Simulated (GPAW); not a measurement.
# Zn K-edge XANES of Al2ZnSe4 (I-4), part 2 of 3

What does one-electron theory with a core hole give for the Zn K edge of Al2ZnSe4 (I-4)?

GPAW 26.7.0; X-ray absorption from dipole matrix elements to empty bands, plane-wave PAW LDA.

So far. Step 2 (Ground state of the crystal): The mesh shows a gap of 2.19 eV, so the hole is first treated in a charged cell, without the excited electron. Step 3 (Spectrum without a core hole, Zn atom 5): Main maxima below 30 eV (height): 5.0 eV (1.69), 12.8 eV (1.16) and 19.2 eV (1.02). A K edge sees empty p states on the absorber.

## (5) Spectrum with FCH, Zn atom 5

The holes are 6.7 Å apart. In GPAW the data set carries the hole's charge, so charge=0 means a charged cell and charge=-1 a neutral one. The excited electron is left out and a uniform background balances the charge. After the field has converged, empty bands are computed with the density fixed and the dipole matrix elements are summed.

File xas.py:

```python
import numpy as np
from ase import Atoms
from ase.parallel import parprint, paropen
from gpaw import GPAW, PW, FermiDirac, Mixer, MixerDif, setup_paths
from gpaw.test import gen
setup_paths.insert(0, '.')
gen('Zn', name='fch1s', xcname='LDA', corehole=(1, 0, 1), write_xml=True)
from gpaw.mpi import world
world.barrier()

atoms = Atoms('Se8Zn2Al4',
    cell=[[-2.7515, 2.7515, 5.45],
     [2.7515, -2.7515, 5.45],
     [5.503, 5.503, 0]],
    scaled_positions=[[0.125, 0.615, 0.005],
     [0.625, 0.115, 0.505],
     [0.635, 0.625, 0.245],
     [0.135, 0.125, 0.745],
     [0.115, 0.625, 0.495],
     [0.615, 0.125, 0.995],
     [0.125, 0.135, 0.255],
     [0.625, 0.635, 0.755],
     [0, 0, 0],
     [0.5, 0.5, 0.5],
     [0.5, 0.5, 0],
     [0, 0, 0.5],
     [0.5, 0, 0.25],
     [0, 0.5, 0.75]],
    pbc=True)
atoms.calc = calc = GPAW(legacy_gpaw=True, mode=PW(430, force_complex_dtype=True), xc='LDA', setups={8: 'fch1s'},
    kpts={'size': (3, 3, 3), 'gamma': True}, occupations=FermiDirac(0.02),
    charge=0, mixer=Mixer(0.1, 5, 50), maxiter=150,
    convergence={'density': 0.0001, 'eigenstates': 1e-6}, txt='scf.txt')
energy = atoms.get_potential_energy() + calc.get_reference_energy()
ef = calc.get_fermi_level()
out = dict(energy=energy, fermi=ef, forces=atoms.get_forces().tolist())
parprint(f'all-electron energy {energy:.4f} eV, Fermi level {ef:.4f} eV')
ev = np.array([[calc.get_eigenvalues(k, s) for k in range(len(calc.get_ibz_k_points()))] for s in range(calc.get_number_of_spins())])
out['homo'], out['lumo'], out['counts'] = ev[ev < ef].max(), ev[ev > ef].min(), sorted(set((ev < ef).sum((0, 2)).tolist()))
out['filled'] = (ev[:, 0] < ef).sum(1).tolist()

from ase.units import Ha
from gpaw.xas import dipole_matrix_elements
nb = int(calc.get_number_of_electrons() / 2) + 199
top, nb = nb, nb + 8 + nb // 12
nscf = calc.fixed_density(kpts={'size': (3, 3, 3), 'gamma': True}, nbands=nb,
    convergence={'bands': top, 'eigenstates': 5e-3}, maxiter=60, txt='nscf.txt')
cell = atoms.cell.array
ops = [cell.T @ U.T @ np.linalg.inv(cell.T) for U in nscf.wfs.kd.symmetry.op_scc]
filled = [42]  # bands filled in the ground state, by spin
E = np.arange(-6, 34, 0.1)
fwhm = np.interp(E, [4, 25], [1.67, 3.5])
Y, X, zero, highest = 0, 0, 1e9, 1e9
for spin in range(nscf.get_number_of_spins()):
    wfs = nscf.wfs
    mine = wfs.bd.get_slice()  # this rank's bands
    A = dipole_matrix_elements(wfs.setups[8])
    eps = np.zeros((wfs.kd.nibzkpts, nb))
    d = np.zeros((3, A.shape[1], wfs.kd.nibzkpts, nb), complex)
    for kpt in wfs.kpt_u:
        if kpt.s == spin and 8 in kpt.P_ani:
            eps[kpt.k, mine] = kpt.eps_n * Ha
            d[:, :, kpt.k, mine] = (kpt.weight * wfs.nspins / 2) ** 0.5 * np.inner(A, kpt.P_ani[8])
    world.sum(eps)
    world.sum(d)
    T = np.einsum('amkn,bmkn->abkn', d, d.conj()).real
    T = sum(np.einsum('ai,ijkn,bj->abkn', R, T, R) for R in ops) / len(ops)
    empty = np.ones_like(eps, bool) & (np.arange(nb) >= filled[spin])
    zero, highest = min(zero, eps[empty].min()), min(highest, eps[:, top - 1].min())
    lines = [(eps, T, empty)] if spin == 0 else lines + [(eps, T, empty)]
for eps, T, empty in lines:
    f = np.einsum('aakn->akn', T).reshape(3, -1)
    x = eps.ravel() - zero
    w = np.interp(x, E, fwhm) / 2.35482
    g = np.exp(-0.5 * ((E[:, None] - x) / w) ** 2) / (w * (2 * np.pi) ** 0.5)
    Y = Y + (f * empty.ravel()) @ g.T
    X = X + (f * ~empty.ravel()) @ g.T
out.update(E=E.round(2).tolist(), xas=Y.tolist(), xes=X.tolist(), zero=zero, valid=highest - zero, nk=len(eps), nb=nb)
for i in range(0, len(E), 10):
    parprint(f'{E[i]:7.2f}', *(f'{v:10.3e}' for v in Y[:, i]))
import json
with paropen('out.json', 'w') as f:
    json.dump(out, f)
```

Launch:

```
OMP_NUM_THREADS=1 mpirun -n 4 gpaw python xas.py
```

Numbers of over 12 decimals in the logs are rounded to 6 here.

The log of the run:

```text
Input parameters:
  convergence: {density: 0.0001,
                eigenstates: 1e-06}
  kpts: {gamma: True,
         size: (3, 3, 3)}
  maxiter: 150
  mixer: {backend: pulay,
          beta: 0.1,
          method: separate,
          nmaxold: 5,
          weight: 50}
  mode: {ecut: 430.0,
         force_complex_dtype: True,
         name: pw}
  occupations: {fixmagmom: False,
                name: fermi-dirac,
                width: 0.02}
  setups: {8: fch1s}

Initialize ...

[... PAW data sets ...]

Reference energy: -642347.203618  # eV

Spin-paired calculation

[... convergence settings ...]
Symmetries present (total): 2
  [... symmetry matrices ...]

27 k-points: 3 x 3 x 3 Monkhorst-Pack grid
10 k-points in the irreducible part of the Brillouin zone
       k-points in crystal coordinates                weights
   0:     0.00000000    0.00000000    0.00000000          1/27
   1:     0.00000000    0.00000000    0.33333333          2/27
   2:     0.33333333   -0.33333333   -0.33333333          2/27
   3:     0.33333333   -0.33333333    0.00000000          2/27
   4:     0.33333333   -0.33333333    0.33333333          2/27
   5:     0.33333333    0.00000000   -0.33333333          4/27
   6:     0.33333333    0.00000000    0.00000000          4/27
   7:     0.33333333    0.00000000    0.33333333          4/27
   8:     0.33333333    0.33333333    0.00000000          2/27
   9:     0.33333333    0.33333333    0.33333333          4/27

Wave functions: Plane wave expansion
  Cutoff energy: 430.000 eV
  Number of coefficients (min, max): 6664, 6701
  Pulay-stress correction: 0.000000 eV/Ang^3 (de/decut=0.000000)
  Using FFTW library
  Wavefunction extrapolation:
    Improved wavefunction reuse through dual PAW basis

Occupation numbers: Fermi-Dirac:
  width: 0.0200  # eV

Eigensolver
   Davidson(niter=2)

Densities:
  Coarse grid: 35*35*40 grid
  Fine grid: 70*70*80 grid
  Total Charge: 1.000000

Density mixing:
  Method: separate
  Backend: pulay
  Linear mixing parameter: 0.1
  old densities: 5
  Width of damping distribution: 1.1
  Damping of long wavelength oscillations: 50

[... Hamiltonian set-up ...]
Number of atoms: 14
Number of atomic orbitals: 66
Number of bands in calculation: 55
Number of valence electrons: 84
Bands to converge: occupied

... initialized

Initializing position-dependent things.

Density initialized from atomic densities
Creating initial wave functions:
  55 bands from LCAO basis set

                    Se

            Se        Se
             Se Zn
        Al
                   Se
         Al            Al
          Se        Se
            Se
                Al

        Zn

Atomic positions and initial magnetic moments

Positions:
   0 Se     1.375750   -1.320720    4.033000    ( 0.0000,  0.0000,  0.0000)
   1 Se     1.375750    4.182280    4.033000    ( 0.0000,  0.0000,  0.0000)
   2 Se     1.320720    1.375750    6.867000    ( 0.0000,  0.0000,  0.0000)
   3 Se     4.072220    4.127250    1.417000    ( 0.0000,  0.0000,  0.0000)
   4 Se     4.127250    1.320720    4.033000    ( 0.0000,  0.0000,  0.0000)
   5 Se     4.127250    6.823720    4.033000    ( 0.0000,  0.0000,  0.0000)
   6 Se     1.430780    1.375750    1.417000    ( 0.0000,  0.0000,  0.0000)
[...]
11 Al     2.751500    2.751500    0.000000    ( 0.0000,  0.0000,  0.0000)
  12 Al     0.000000    2.751500    2.725000    ( 0.0000,  0.0000,  0.0000)
  13 Al     5.503000    2.751500    2.725000    ( 0.0000,  0.0000,  0.0000)

Unit cell:
           periodic     x           y           z      points  spacing
  1. axis:    yes   -2.751500    2.751500    5.450000    35     0.1810
  2. axis:    yes    2.751500   -2.751500    5.450000    35     0.1810
  3. axis:    yes    5.503000    5.503000    0.000000    40     0.1946

  Lengths:   6.696567   6.696567   7.782417
  Angles:   90.000000  90.000000  71.052401

Effective grid spacing dv^(1/3) = 0.1889

iter:   1   -79.732684
iter:   2   -78.595235   -1.27  -1.01
iter:   3   -77.322912   -1.09  -1.08
iter:   4   -77.220013   -2.24  -1.30
iter:   5   -77.184412   -2.50  -1.46
iter:   6   -77.169524   -2.90  -1.95
iter:   7   -77.146613c  -3.32  -2.14
iter:   8   -77.146619c  -4.21  -2.69
iter:   9   -77.145263c  -4.23  -2.75
iter:  10   -77.145199c  -5.38  -3.14
iter:  11   -77.145163c  -5.92  -3.28
iter:  12   -77.145146c  -5.96  -3.41
iter:  13   -77.145140c  -6.36c -3.59
iter:  14   -77.145137c  -6.47c -3.70
iter:  15   -77.145137c  -7.15c -3.94
iter:  16   -77.145135c  -7.23c -3.99
iter:  17   -77.145134c  -7.46c -4.10c

Converged after 17 iterations.

Dipole moment: (0.000000, 0.000000, -30.260978) |e|*Ang

Energy contributions relative to reference atoms: (reference = -642347.203618)

Kinetic:        +90.996092
Potential:      -95.367050
External:        +0.000000
XC:             -72.518329
Entropy (-ST):   -0.000000
Local:           -0.255847
SIC:             +0.000000
--------------------------
Free energy:    -77.145134
Extrapolated:   -77.145134

Showing only first 2 kpts
 Kpt  Band  Eigenvalues  Occupancy
  0    40      3.63000    2.00000
  0    41      3.68706    2.00000
  0    42      4.96977    0.00000
  0    43      5.95060    0.00000

  1    40      3.51830    2.00000
  1    41      3.65687    2.00000
  1    42      5.74601    0.00000
[...]
Fermi level: 4.14588

Gap: 1.283 eV
Transition (v -> c):
  (s=0, k=0, n=41, [0.00, 0.00, 0.00]) -> (s=0, k=0, n=42, [0.00, 0.00, 0.00])
No difference between direct/indirect transitions

Forces in eV/Ang:
  0 Se    0.61114    0.12793   -0.21191
  1 Se    0.32690   -0.02115   -0.10307
  2 Se   -0.04684    0.21984    0.06777
  3 Se   -0.06095    0.70983    0.26840
  4 Se   -0.32690    0.02115   -0.10307
  5 Se   -0.61114   -0.12793   -0.21191
  6 Se    0.06095   -0.70983    0.26840
[...]
11 Al    0.00000    0.00000   -0.70693
 12 Al   -0.17726    0.60718   -0.00614
 13 Al    0.17726   -0.60718   -0.00614
Scalar-relativistic atomic LDA calculation for Zn (Zinc, Z=30)
Core hole in 1s state (1s occupation: 1.0)
600 radial gridpoints.
|------------------------------------------------|
|------------------------------------------------|
[... the atom generator's iteration count ...]

Energy contributions:
-------------------------
Kinetic:    +1455.313461
XC:           -60.592874
Potential:  -2831.921453
-------------------------
Total:      -1437.200866

state      eigenvalue         ekin         rmax
-----------------------------------------------
1s^1.0 :  -362.370562   457.247084        0.033
2s^2.0 :   -45.586324    89.692358        0.186
2p^6.0 :   -40.551796    88.902557        0.147
3s^2.0 :    -5.578362    20.178333        0.572
3p^6.0 :    -3.921210    18.278078        0.568
3d^10.0:    -1.035193    13.091422        0.530
4s^2.0 :    -0.603317     2.163486        1.866
4p^0.0 :    -0.343743     1.345124        2.300
-----------------------------------------------
(units: Bohr and Hartree)

Generating PAW setup
Kinetic energy of the core from tauc = 1332.765430
Cutoffs:
rc(s)=2.430
rc(p)=2.400
rc(d)=2.230
rc(vbar)=2.260
rc(comp)=2.200
rc(nct)=2.430

Kinetic energy of the core states: 1320.072273
Charge: 1.0
Core electrons: 17.0
Valence electrons: 12.0
Pseudo-core charge: 0.063801
Shape function alpha=2.066
Pseudo-electron charge 3.436182
state    eigenvalue         norm
--------------------------------
4s(2) :    -0.603317     1.206269
*s    :     0.396683
4p(0) :    -0.343743     1.021921
*p    :     0.656257
3d(10):    -1.035193     0.095984
*d    :    -0.035193
--------------------------------

Diagonalizing with gridspacing h=0.050

state   all-electron     PAW
-------------------------------
4s:      -0.603317    -0.603615
4p:      -0.343743    -0.343956
3d:      -1.035193    -1.035651
*f:                   -0.018332
-------------------------------
all-electron energy -642424.3488 eV, Fermi level 4.1459 eV
[...]
31.00  1.236e-07  1.222e-07  1.422e-07
  32.00  1.184e-07  1.170e-07  1.317e-07
  33.00  1.216e-07  1.218e-07  1.244e-07
```

It took 4.4 min on 4 MPI ranks of Arm Neoverse N1, shared host; peak memory 0.4 GiB.

The Zn K spectrum, Zn atom 5, full core hole (charged cell) (energy from the lowest empty level; intensity scaled to a mean of 1 over the first 20 eV; polarised curves are means over the symmetry-equivalent atoms):

```tsv
E (eV)	isotropic	ε ⊥ c	ε ∥ c
-2.0	0.00	0.00	0.00
-1.0	0.00	0.00	0.01
0.0	0.07	0.03	0.14
1.0	0.38	0.30	0.53
2.0	0.93	0.88	1.03
3.0	1.34	1.32	1.37
4.0	1.88	2.07	1.51
5.0	1.88	2.02	1.61
6.0	1.28	1.23	1.39
7.0	0.94	0.84	1.13
8.0	0.80	0.69	1.02
9.0	0.86	0.78	1.02
10.0	1.00	1.02	0.96
11.0	1.06	1.13	0.91
12.0	1.04	1.09	0.94
13.0	0.95	0.95	0.94
14.0	0.88	0.89	0.87
15.0	0.86	0.89	0.81
16.0	0.86	0.87	0.84
17.0	0.84	0.82	0.87
18.0	0.82	0.81	0.84
19.0	0.83	0.84	0.82
20.0	0.86	0.86	0.85
21.0	0.87	0.86	0.89
22.0	0.85	0.83	0.88
23.0	0.78	0.77	0.81
24.0	0.72	0.72	0.73
25.0	0.70	0.71	0.70
26.0	0.73	0.75	0.70
27.0	0.78	0.80	0.74
28.0	0.82	0.83	0.79
29.0	0.82	0.81	0.84
30.0	0.78	0.75	0.84
31.0	0.73	0.70	0.81
32.0	0.69	0.67	0.75
```

Main maxima below 30 eV (height): 4.4 eV (2.01), 11.2 eV (1.06), 21.0 eV (0.87) and 28.6 eV (0.82). 

The hole costs E(hole) − E(ground) = 9667.51 eV, and the lowest empty level of the hole cell on the spectrum's mesh lies at 4.97 eV, which puts the zero at 9672.48 eV. One term is added: -30.82 eV, since the hole is spin-paired here and a spin-polarised one costs that much less in the free atom (computed apart). The photon energy is then 9641.66 eV. The tabulated edge of the element is 9659 eV. The functional and the charged cell's background leave an error in such absolute values: in the free atom LDA prices this hole 19.1 eV below PBE (computed apart), and PBE is itself good to a few eV.

## (6) Excitation energy, Zn atom 5

With the excited electron kept in the cell the system stays neutral, and the energy difference is an excitation energy by itself. In a small cell that electron takes up a good share of the lowest empty band, or all of one, which shifts the value from the true onset.

Changed against the first core-hole run: core hole to XCH, with the smearing that suits a partly filled band.

File scf.py:

```python
import numpy as np
from ase import Atoms
from ase.parallel import parprint, paropen
from gpaw import GPAW, PW, FermiDirac, Mixer, MixerDif, setup_paths
from gpaw.test import gen
setup_paths.insert(0, '.')
gen('Zn', name='fch1s', xcname='LDA', corehole=(1, 0, 1), write_xml=True)
from gpaw.mpi import world
world.barrier()

atoms = Atoms('Se8Zn2Al4',
    cell=[[-2.7515, 2.7515, 5.45],
     [2.7515, -2.7515, 5.45],
     [5.503, 5.503, 0]],
    scaled_positions=[[0.125, 0.615, 0.005],
     [0.625, 0.115, 0.505],
     [0.635, 0.625, 0.245],
     [0.135, 0.125, 0.745],
     [0.115, 0.625, 0.495],
     [0.615, 0.125, 0.995],
     [0.125, 0.135, 0.255],
     [0.625, 0.635, 0.755],
     [0, 0, 0],
     [0.5, 0.5, 0.5],
     [0.5, 0.5, 0],
     [0, 0, 0.5],
     [0.5, 0, 0.25],
     [0, 0.5, 0.75]],
    pbc=True)
atoms.calc = calc = GPAW(legacy_gpaw=True, mode=PW(430, force_complex_dtype=True), xc='LDA', setups={8: 'fch1s'},
    kpts={'size': (3, 3, 3), 'gamma': True}, occupations=FermiDirac(0.04),
    charge=-1, mixer=Mixer(0.1, 5, 50), maxiter=150,
    convergence={'density': 0.0001, 'eigenstates': 1e-6}, txt='scf.txt')
energy = atoms.get_potential_energy() + calc.get_reference_energy()
ef = calc.get_fermi_level()
out = dict(energy=energy, fermi=ef, forces=atoms.get_forces().tolist())
parprint(f'all-electron energy {energy:.4f} eV, Fermi level {ef:.4f} eV')
ev = np.array([[calc.get_eigenvalues(k, s) for k in range(len(calc.get_ibz_k_points()))] for s in range(calc.get_number_of_spins())])
out['homo'], out['lumo'], out['counts'] = ev[ev < ef].max(), ev[ev > ef].min(), sorted(set((ev < ef).sum((0, 2)).tolist()))
out['filled'] = (ev[:, 0] < ef).sum(1).tolist()
import json
with paropen('out.json', 'w') as f:
    json.dump(out, f)
```

Launch:

```
OMP_NUM_THREADS=1 mpirun -n 4 gpaw python scf.py
```

The log of the run:

```text
Input parameters:
  charge: -1
  convergence: {density: 0.0001,
                eigenstates: 1e-06}
  kpts: {gamma: True,
         size: (3, 3, 3)}
  maxiter: 150
  mixer: {backend: pulay,
          beta: 0.1,
          method: separate,
          nmaxold: 5,
          weight: 50}
  mode: {ecut: 430.0,
         force_complex_dtype: True,
         name: pw}
  occupations: {fixmagmom: False,
[...]
*s    :     0.396683
4p(0) :    -0.343743     1.021921
*p    :     0.656257
3d(10):    -1.035193     0.095984
*d    :    -0.035193
--------------------------------

Diagonalizing with gridspacing h=0.050

state   all-electron     PAW
-------------------------------
4s:      -0.603317    -0.603615
4p:      -0.343743    -0.343956
3d:      -1.035193    -1.035651
*f:                   -0.018332
-------------------------------
all-electron energy -642418.5772 eV, Fermi level 6.0711 eV
[key lines of the parts left out:]
Converged after 16 iterations.
Dipole moment: (0.000000, 0.000000, -29.810172) |e|*Ang
Free energy:    -71.379530
Fermi level: 6.07115
```

Elapsed: 57 s, on 4 MPI ranks; peak memory 0.26 GiB; 3.8 min of CPU time.

The total-energy difference is 9673.28 eV. With the free-atom term of -30.82 eV for this edge, the photon energy is 9642.46 eV.

## (7) Reference energy of the cell

The cell and mesh change for the next run, so it gets a reference energy of its own.

File scf.py:

```python
import numpy as np
from ase import Atoms
from ase.parallel import parprint, paropen
from gpaw import GPAW, PW, FermiDirac, Mixer, MixerDif, setup_paths
from gpaw.test import gen
setup_paths.insert(0, '.')
gen('Zn', name='nch1s', xcname='LDA', corehole=(1, 0, 0), write_xml=True)
from gpaw.mpi import world
world.barrier()

atoms = Atoms('Se4ZnAl2',
    cell=[[-5.503, 0, 0],
     [0, 5.503, 0],
     [2.7515, -2.7515, -5.45]],
    scaled_positions=[[0.38, 0.39, 0.26],
     [0.13, 0.62, 0.74],
     [0.88, 0.87, 0.26],
     [0.61, 0.12, 0.74],
     [0, 0, 0],
     [0.5, 0.5, 0],
     [0.75, 0.25, 0.5]],
    pbc=True)
atoms.calc = calc = GPAW(legacy_gpaw=True, mode=PW(430, force_complex_dtype=True), xc='LDA', setups={4: 'nch1s'},
    kpts={'size': (4, 4, 4), 'gamma': True}, occupations=FermiDirac(0.02),
    charge=0, mixer=Mixer(0.1, 5, 50), maxiter=150,
    convergence={'density': 0.0001, 'eigenstates': 1e-6}, txt='scf.txt')
energy = atoms.get_potential_energy() + calc.get_reference_energy()
ef = calc.get_fermi_level()
out = dict(energy=energy, fermi=ef, forces=atoms.get_forces().tolist())
parprint(f'all-electron energy {energy:.4f} eV, Fermi level {ef:.4f} eV')
ev = np.array([[calc.get_eigenvalues(k, s) for k in range(len(calc.get_ibz_k_points()))] for s in range(calc.get_number_of_spins())])
out['homo'], out['lumo'], out['counts'] = ev[ev < ef].max(), ev[ev > ef].min(), sorted(set((ev < ef).sum((0, 2)).tolist()))
out['filled'] = (ev[:, 0] < ef).sum(1).tolist()
import json
with paropen('out.json', 'w') as f:
    json.dump(out, f)
```

The log of the run:

```text
Input parameters:
  convergence: {density: 0.0001,
                eigenstates: 1e-06}
  kpts: {gamma: True,
         size: (4, 4, 4)}
  maxiter: 150
  mixer: {backend: pulay,
          beta: 0.1,
          method: separate,
          nmaxold: 5,
          weight: 50}
  mode: {ecut: 430.0,
         force_complex_dtype: True,
         name: pw}
  occupations: {fixmagmom: False,
                name: fermi-dirac,
[...]
warnings.warn(
<dir> UserWarning: Using symmetrized grid: (35,35,35).

  warnings.warn('Using symmetrized grid: ({},{},{}).\n'.format(*N_c))
<dir> UserWarning: Using symmetrized grid: (35,35,35).

  warnings.warn('Using symmetrized grid: ({},{},{}).\n'.format(*N_c))
<dir> UserWarning: Using symmetrized grid: (35,35,35).

  warnings.warn('Using symmetrized grid: ({},{},{}).\n'.format(*N_c))
all-electron energy -326045.9365 eV, Fermi level 4.2875 eV
[key lines of the parts left out:]
Converged after 15 iterations.
Dipole moment: (-2.187252, -2.187252, -0.000000) |e|*Ang
Free energy:    -32.497608
Fermi level: 4.28752
```

It took 32 s on 4 MPI ranks; peak memory 0.23 GiB; 2.1 min of CPU time.

Reference energy: -326045.937 eV with the cores included.

(Continued in part 3 of 3.)

[Banner, clock and machine lines of the logs are left out without a mark of their own.]

[Logs are printed without paths, hosts, clocks, repeated set-up lines and the standing remarks that a program may print on its own settings, such as how far it seeks lower states.]

[Hosts, paths, dates, database ids (printed as entryN), source tags and the programs' standing remarks are cut or masked in the printed files.]

[Lists of maxima count a maximum above −3 eV only where it reaches 4 % of the highest in the window and stands out from its surroundings by 2 % of it (1.5 % where it reaches 55 %); shoulders and weaker maxima are passed over, and of the rest the first, up to two pre-edge ones and the few strongest are named.]
